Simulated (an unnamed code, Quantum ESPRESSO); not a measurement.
**GaN (P6_3mc): Raman and infrared activity**

Which lines does GaN (P6_3mc) show in Raman and infrared spectra?

Method: DFT LDA, scalar-relativistic, plane waves, PseudoDojo norm-conserving pseudopotentials, in Quantum ESPRESSO 8.0 development, patched.

**What experiment says.**

For GaN, wurtzite (bulk w-GaN, literature), “Vacancy defect in bulk and at (10overline10) surface of GaN: A combined first-principles theoretical and experimental analysis” (2017, arxiv:1710.05670) quotes earlier work: lattice constant a (a, Expt. column of Table I) 3.189 Å; lattice constant c (c, Expt. column of Table I) 5.186 Å.

“Temperature dependent photon emission spectra of free excitons in phonon field of GaN” (2005, arxiv:cond-mat/0501724) quotes from earlier work for GaN, wurtzite (literature value used as model input): static dielectric constant (low-frequency dielectric constant, quoted measured value) 8.9 [literature value used as a model input; the paper later calls it measured; direction and …].

“Optical phonon modulation in semiconductors by surface acoustic waves” (2016, arxiv:1601.01883) reports for GaN, wurtzite, by Raman backscattering, 473 nm excitation ((0001) GaN substrate, no acoustic wave, 300 K): Raman mode (E2(high)) 570 cm⁻¹.

The database entry behind the starting cell differs from later determinations by our own check (about 0.3 % short, ideal inner coordinate), so it need not match the best structure at ambient conditions.

**1. Starting point**

Symmetry: P6_3mc, No. 186, hexagonal system. Conventional cell: a = 3.180 Å, b = 3.180 Å, c = 5.166 Å, α = 90.00°, β = 90.00°, γ = 120.00°. Ga has 4 N at 1.94 to 1.95 Å nearest. Nearest to N lie 4 Ga at 1.94 to 1.95 Å. Farther neighbours and most contacts between anions are not listed.

Coordinates:

```cif
data_structure
_symmetry_space_group_name_H-M 'P6_3mc'
_symmetry_Int_Tables_number 186
_cell_length_a 3.1800
_cell_length_b 3.1800
_cell_length_c 5.1660
_cell_angle_alpha 90.000
_cell_angle_beta 90.000
_cell_angle_gamma 120.000
_cell_volume 45.24
loop_
_atom_site_label
_atom_site_type_symbol
_atom_site_symmetry_multiplicity
_atom_site_Wyckoff_symbol
_atom_site_fract_x
_atom_site_fract_y
_atom_site_fract_z
_atom_site_occupancy
Ga1 Ga 2 b 0.33333 0.66667 0.00000 1
N1 N 2 b 0.33333 0.66667 0.37500 1
```

**2. A probe with smearing**

A cheap run with smearing and empty bands tells whether the crystal has a gap, which decides between fixed occupations and smearing later on.

File probe.in:

```
&CONTROL
  calculation = 'scf'
  prefix      = 'x'
  outdir      = './tmp'
  pseudo_dir  = './pseudo'
  tprnfor     = .true.
  tstress     = .true.
  verbosity   = 'high'
/
&SYSTEM
  ibrav       = 4
  celldm(1)   = 6.00932908
  celldm(3)   = 1.6245283
  nat         = 4
  ntyp        = 2
  ecutwfc     = 84.0
  occupations = 'smearing'
  smearing    = 'gaussian'
  degauss     = 0.01
/
&ELECTRONS
  conv_thr         = 1.0d-07
  mixing_beta      = 0.7
  electron_maxstep = 100
/
ATOMIC_SPECIES
 Ga     69.7230  Ga.upf
 N      14.0070  N.upf
ATOMIC_POSITIONS crystal
 Ga     0.333333330   0.666666670   0.000000000
 Ga     0.666666670   0.333333330   0.500000000
 N      0.333333330   0.666666670   0.375000000
 N      0.666666670   0.333333330   0.875000000
K_POINTS automatic
 6 6 4 0 0 0
```

Command:

```sh
OMP_NUM_THREADS=1 mpirun -n 16 pw.x -nk 16 -in probe.in > probe.out
```

Log:

```text
[banners, grids, parts of the stress and lines that vanish by symmetry left out]
Program PWSCF v.8.0dev
     bravais-lattice index     =            4
     lattice parameter (alat)  =       6.0093  a.u.
[...]
kinetic-energy cutoff     =      84.0000  Ry
     charge density cutoff     =     336.0000  Ry
     scf convergence threshold =      1.0E-07
[...]
Exchange-correlation= SLA-PW-NOGX-NOGC
                           (   1   4   0   0   0   0   0)
[...]
12 Sym. Ops. (no inversion) found ( 6 have fractional translation)
[...]
(     0          1          0      )
                  (     0          0          1      )
[...]
(  0.0000000  1.0000000  0.0000000 )
                  (  0.0000000  0.0000000  1.0000000 )
[...]
(     0         -1          0      )       (  0.0000000 )
[...]
(     0          0          1      )
[...]
( -0.8660254 -0.5000000  0.0000000 )
                  (  0.0000000  0.0000000  1.0000000 )
[...]
number of k points=    21  Gaussian smearing, width (Ry)=  0.0100
[...]
End of self-consistent calculation
[...]
the Fermi energy is    11.8623 ev
!    total energy              =    -347.09890277 Ry
[...]
convergence has been achieved in   8 iterations
[...]
atom    1 type  1   force =     0.00000000    0.00000000   -0.00490436
     atom    2 type  1   force =     0.00000000    0.00000000   -0.00490436
     atom    3 type  2   force =     0.00000000   -0.00000000    0.00490436
     atom    4 type  2   force =     0.00000000   -0.00000000    0.00490436
[...]
Total force =     0.009809     Total SCF correction =     0.000599
[...]
total   stress  (Ry/bohr**3)                   (kbar)     P=      -47.48
[...]
XML data file, charge density, pseudopotentials, collected wavefunctions

   JOB DONE.
```

Run time: 3.4 s. Hardware: 16 MPI ranks of Arm Neoverse V2, shared host; 53 s of CPU time.

Read from the output:

| Property | Result |
| --- | --- |
| volume per atom | 11.31 Å³ |
| pressure | -4.748 GPa |
| gap on the k-mesh | 2.009 eV |

A gap of 2.0 eV opens on this mesh, so the crystal is taken as an insulator; the start stands at -4.7 GPa.

**3. Relaxing the cell and atoms**

The harmonic expansion starts where the forces on the atoms vanish, and stress shifts the frequencies, so cell and atoms are relaxed with tight thresholds.

File relax.in:

```
&CONTROL
  calculation   = 'vc-relax'
  prefix        = 'x'
  outdir        = './tmp'
  pseudo_dir    = './pseudo'
  tprnfor       = .true.
  tstress       = .true.
  forc_conv_thr = 2.0d-05
  etot_conv_thr = 1.0d-07
  nstep         = 40
/
&SYSTEM
  ibrav       = 4
  celldm(1)   = 6.00932908
  celldm(3)   = 1.6245283
  nat         = 4
  ntyp        = 2
  ecutwfc     = 84.0
  occupations = 'fixed'
  nbnd        = 20
/
&ELECTRONS
  conv_thr         = 1.0d-11
  mixing_beta      = 0.7
  electron_maxstep = 100
/
&IONS
/
&CELL
  press_conv_thr = 0.2
/
ATOMIC_SPECIES
 Ga     69.7230  Ga.upf
 N      14.0070  N.upf
ATOMIC_POSITIONS crystal
 Ga     0.333333330   0.666666670   0.000000000
 Ga     0.666666670   0.333333330   0.500000000
 N      0.333333330   0.666666670   0.375000000
 N      0.666666670   0.333333330   0.875000000
K_POINTS automatic
 12 12 6 0 0 0
```

Command:

```sh
OMP_NUM_THREADS=1 mpirun -n 16 pw.x -nk 16 -in relax.in > relax.out
```

Log:

```text
[banners, grids, parts of the stress and lines that vanish by symmetry left out]
[banner, memory and clock lines left out]
Program PWSCF v.8.0dev

[...]
kinetic-energy cutoff     =      84.0000  Ry
     charge density cutoff     =     336.0000  Ry
     scf convergence threshold =      1.0E-11
[...]
energy convergence thresh.=      1.0E-07
     force convergence thresh. =      2.0E-05
     press convergence thresh. =      2.0E-01
     Exchange-correlation= SLA-PW-NOGX-NOGC
                           (   1   4   0   0   0   0   0)
[...]
12 Sym. Ops. (no inversion) found ( 6 have fractional translation)
[...]
number of k points=    76
[...]
End of self-consistent calculation
[...]
highest occupied, lowest unoccupied level (ev):    10.4341   12.4450
!    total energy              =    -347.09923176 Ry
[...]
convergence has been achieved in  17 iterations
[...]
atom    1 type  1   force =    -0.00000000   -0.00000000   -0.00487574
     atom    2 type  1   force =     0.00000000   -0.00000000   -0.00487574
     atom    3 type  2   force =     0.00000000    0.00000000    0.00487574
     atom    4 type  2   force =     0.00000000   -0.00000000    0.00487574
     Total force =     0.009751     Total SCF correction =     0.000001
[...]
total   stress  (Ry/bohr**3)                   (kbar)     P=      -47.53
[...]
number of bfgs steps    =   0
[...]
CELL_PARAMETERS (alat=  6.00932908)
[...]
ATOMIC_POSITIONS (crystal)
Ga               0.3333333300        0.6666666700       -0.0004994441
Ga               0.6666666700        0.3333333300        0.4995005559
N                0.3333333300        0.6666666700        0.3754994441
N                0.6666666700        0.3333333300        0.8754994441
[...]
New effective cutoffs (rho, wfc):  341.77   85.57
[...]
End of self-consistent calculation
[...]
highest occupied, lowest unoccupied level (ev):    10.8334   13.0096
!    total energy              =    -347.10058190 Ry
[...]
convergence has been achieved in  10 iterations
[...]
atom    1 type  1   force =     0.00000000    0.00000000   -0.00097654
     atom    2 type  1   force =    -0.00000000    0.00000000   -0.00097654
     atom    3 type  2   force =    -0.00000000    0.00000000    0.00097654
     atom    4 type  2   force =     0.00000000    0.00000000    0.00097654
     Total force =     0.001953     Total SCF correction =     0.000001
[...]
total   stress  (Ry/bohr**3)                   (kbar)     P=       -0.82
[...]
number of bfgs steps    =   1
[...]
CELL_PARAMETERS (alat=  6.00932908)
[...]
ATOMIC_POSITIONS (crystal)
[...]
New effective cutoffs (rho, wfc):  341.94   85.62
[...]
End of self-consistent calculation
[...]
highest occupied, lowest unoccupied level (ev):    10.8404   13.0202
!    total energy              =    -347.10058517 Ry
[...]
convergence has been achieved in   6 iterations
[...]
atom    1 type  1   force =    -0.00000000    0.00000000   -0.00029305
     atom    2 type  1   force =     0.00000000    0.00000000   -0.00029305
     atom    3 type  2   force =     0.00000000    0.00000000    0.00029305
     atom    4 type  2   force =    -0.00000000    0.00000000    0.00029305
     Total force =     0.000586     Total SCF correction =     0.000001
[...]
total   stress  (Ry/bohr**3)                   (kbar)     P=        0.14
[...]
number of bfgs steps    =   2
[...]
CELL_PARAMETERS (alat=  6.00932908)
[...]
ATOMIC_POSITIONS (crystal)
[...]
New effective cutoffs (rho, wfc):  341.91   85.61
[...]
End of self-consistent calculation
[...]
highest occupied, lowest unoccupied level (ev):    10.8393   13.0196
!    total energy              =    -347.10058560 Ry
[...]
convergence has been achieved in   5 iterations
[...]
atom    1 type  1   force =     0.00000000    0.00000000   -0.00012002
     atom    2 type  1   force =     0.00000000   -0.00000000   -0.00012002
[...]
Total force =     0.000240     Total SCF correction =     0.000000
[...]
total   stress  (Ry/bohr**3)                   (kbar)     P=        0.07
[...]
number of bfgs steps    =   3
[...]
CELL_PARAMETERS (alat=  6.00932908)
[...]
ATOMIC_POSITIONS (crystal)
[...]
New effective cutoffs (rho, wfc):  341.86   85.59
[...]
End of self-consistent calculation
[...]
highest occupied, lowest unoccupied level (ev):    10.8377   13.0192
!    total energy              =    -347.10058590 Ry
[...]
convergence has been achieved in   6 iterations
[...]
Total force =     0.000044     Total SCF correction =     0.000001
[...]
total   stress  (Ry/bohr**3)                   (kbar)     P=       -0.00
[...]
number of bfgs steps    =   4
[...]
CELL_PARAMETERS (alat=  6.00932908)
[...]
ATOMIC_POSITIONS (crystal)
[...]
New effective cutoffs (rho, wfc):  341.85   85.59
[...]
End of self-consistent calculation
[...]
highest occupied, lowest unoccupied level (ev):    10.8376   13.0193
!    total energy              =    -347.10058591 Ry
[...]
convergence has been achieved in   5 iterations
[...]
atom    1 type  1   force =    -0.00000000    0.00000000    0.00000999
     atom    2 type  1   force =    -0.00000000   -0.00000000    0.00000999
     atom    3 type  2   force =     0.00000000   -0.00000000   -0.00000999
     atom    4 type  2   force =    -0.00000000   -0.00000000   -0.00000999
     Total force =     0.000020     Total SCF correction =     0.000001
[...]
total   stress  (Ry/bohr**3)                   (kbar)     P=       -0.00
[...]
bfgs converged in   6 scf cycles and   5 bfgs steps
[...]
End of BFGS Geometry Optimization
     Final enthalpy           =    -347.1005859130 Ry
     File ./tmp/x.bfgs deleted, as requested
[...]
CELL_PARAMETERS (alat=  6.00932908)
[...]
ATOMIC_POSITIONS (crystal)
[...]
N                0.3333333300        0.6666666700        0.3756995315
N                0.6666666700        0.3333333300        0.8756995315
[...]
Final scf calculation at the relaxed structure.
[...]
kinetic-energy cutoff     =      84.0000  Ry
     charge density cutoff     =     336.0000  Ry
     scf convergence threshold =      1.1E-13
[...]
press convergence thresh. =      2.0E-01
     Exchange-correlation= SLA-PW-NOGX-NOGC
                           (   1   4   0   0   0   0   0)
[...]
12 Sym. Ops. (no inversion) found ( 6 have fractional translation)
[...]
number of k points=    76
[...]
End of self-consistent calculation
[...]
highest occupied, lowest unoccupied level (ev):    10.8376   13.0193
!    total energy              =    -347.10057892 Ry
[...]
convergence has been achieved in  18 iterations
[...]
atom    1 type  1   force =    -0.00000000   -0.00000000    0.00001007
     atom    2 type  1   force =    -0.00000000   -0.00000000    0.00001007
     atom    3 type  2   force =     0.00000000   -0.00000000   -0.00001007
     atom    4 type  2   force =    -0.00000000    0.00000000   -0.00001007
     Total force =     0.000020     Total SCF correction =     0.000000
[...]
total   stress  (Ry/bohr**3)                   (kbar)     P=       -0.05
[...]
XML data file, charge density, pseudopotentials, collected wavefunctions
```

Run time: 49 s. Hardware: 16 MPI ranks; 13 min of CPU time.

The steps of the relaxation:

| step | energy less that of the first step (eV) | largest force (eV/Å) | pressure (GPa) | volume (Å³) |
| --- | --- | --- | --- | --- |
| 1 | 0.0000 | 0.1254 | -4.75 | 45.24 |
| 2 | -0.0184 | 0.0251 | -0.08 | 44.15 |
| 3 | -0.0184 | 0.0075 | 0.01 | 44.13 |
| 4 | -0.0184 | 0.0031 | 0.01 | 44.13 |
| 5 | -0.0184 | 0.0006 | 0.00 | 44.14 |
| 6 | -0.0184 | 0.0003 | 0.00 | 44.14 |
| 7 | -0.0183 | 0.0003 | -0.01 | 44.14 |

| conventional cell, symmetrised | before | after | change |
| --- | --- | --- | --- |
| a (Å) | 3.180 | 3.150 | -0.9 % |
| b (Å) | 3.180 | 3.150 | -0.9 % |
| c (Å) | 5.166 | 5.136 | -0.6 % |
| volume (Å³/atom) | 11.31 | 11.03 | -2.4 % |

Final coordinates:

```cif
data_structure
_symmetry_space_group_name_H-M 'P 1'
_symmetry_Int_Tables_number 1
_cell_length_a 3.1502
_cell_length_b 3.1502
_cell_length_c 5.1358
_cell_angle_alpha 90.000
_cell_angle_beta 90.000
_cell_angle_gamma 120.000
_cell_volume 44.14
loop_
_atom_site_label
_atom_site_type_symbol
_atom_site_fract_x
_atom_site_fract_y
_atom_site_fract_z
_atom_site_occupancy
Ga1 Ga 0.33333 0.66667 0.99930 1
Ga2 Ga 0.66667 0.33333 0.49930 1
N3 N 0.33333 0.66667 0.37570 1
N4 N 0.66667 0.33333 0.87570 1
```

The last row of the table of steps is pw.x's closing run on a basis chosen anew for the final cell, so its energy can jump.

Read from the output:

```
volume per atom   : 11.03 Å³
pressure          : -0.004667 GPa
gap on the k-mesh : 2.182 eV
```

The volume changes by -2.4 % from the cell with which this run began.

**4. Ground state**

The response is built on this ground state, so it is converged far tighter than an energy would need. With a gap, occupations are fixed, which also allows the response to an electric field.

File scf.in:

```
&CONTROL
  calculation = 'scf'
  prefix      = 'x'
  outdir      = './tmp'
  pseudo_dir  = './pseudo'
  tprnfor     = .true.
  tstress     = .true.
/
&SYSTEM
  ibrav       = 4
  celldm(1)   = 5.95292992
  celldm(3)   = 1.63032644
  nat         = 4
  ntyp        = 2
  ecutwfc     = 84.0
  occupations = 'fixed'
  nbnd        = 20
/
&ELECTRONS
  conv_thr         = 1.0d-12
  mixing_beta      = 0.7
  electron_maxstep = 100
/
ATOMIC_SPECIES
 Ga     69.7230  Ga.upf
 N      14.0070  N.upf
ATOMIC_POSITIONS crystal
 Ga     0.333333333   0.666666667  -0.000699532
 Ga     0.666666667   0.333333333   0.499300468
 N      0.333333333   0.666666667   0.375699532
 N      0.666666667   0.333333333   0.875699532
K_POINTS automatic
 12 12 6 0 0 0
```

Command:

```sh
OMP_NUM_THREADS=1 mpirun -n 16 pw.x -nk 16 -in scf.in > scf.out
```

Log:

```text
[banners, grids, parts of the stress and lines that vanish by symmetry left out]
[banner, memory and clock lines left out]
Program PWSCF v.8.0dev

[...]
kinetic-energy cutoff     =      84.0000  Ry
     charge density cutoff     =     336.0000  Ry
     scf convergence threshold =      1.0E-12
[...]
Exchange-correlation= SLA-PW-NOGX-NOGC
                           (   1   4   0   0   0   0   0)
[...]
12 Sym. Ops. (no inversion) found ( 6 have fractional translation)
[...]
number of k points=    76
[...]
End of self-consistent calculation
[...]
highest occupied, lowest unoccupied level (ev):    10.8376   13.0193
!    total energy              =    -347.10057891 Ry
[...]
convergence has been achieved in  15 iterations
[...]
atom    1 type  1   force =     0.00000000   -0.00000000    0.00000972
     atom    2 type  1   force =     0.00000000    0.00000000    0.00000972
     atom    3 type  2   force =    -0.00000000   -0.00000000   -0.00000972
     atom    4 type  2   force =     0.00000000    0.00000000   -0.00000972
     Total force =     0.000019     Total SCF correction =     0.000002
[...]
total   stress  (Ry/bohr**3)                   (kbar)     P=       -0.05
[...]
XML data file, charge density, pseudopotentials, collected wavefunctions
```

It took 11 s on 16 MPI ranks.

The cell stands at -0.0047 GPa, close enough for phonons.

(Continued in part 2 of 4.)

[Host names and launcher messages were left out of these logs when they were recorded.]

[Logs are printed without paths, hosts, clocks, repeated set-up lines and the standing remarks that a program may print on its own settings, such as how far it seeks lower states.]

[Hosts, paths, dates, database ids (printed as entryN), source tags and the programs' standing remarks are cut or masked in the printed files.]
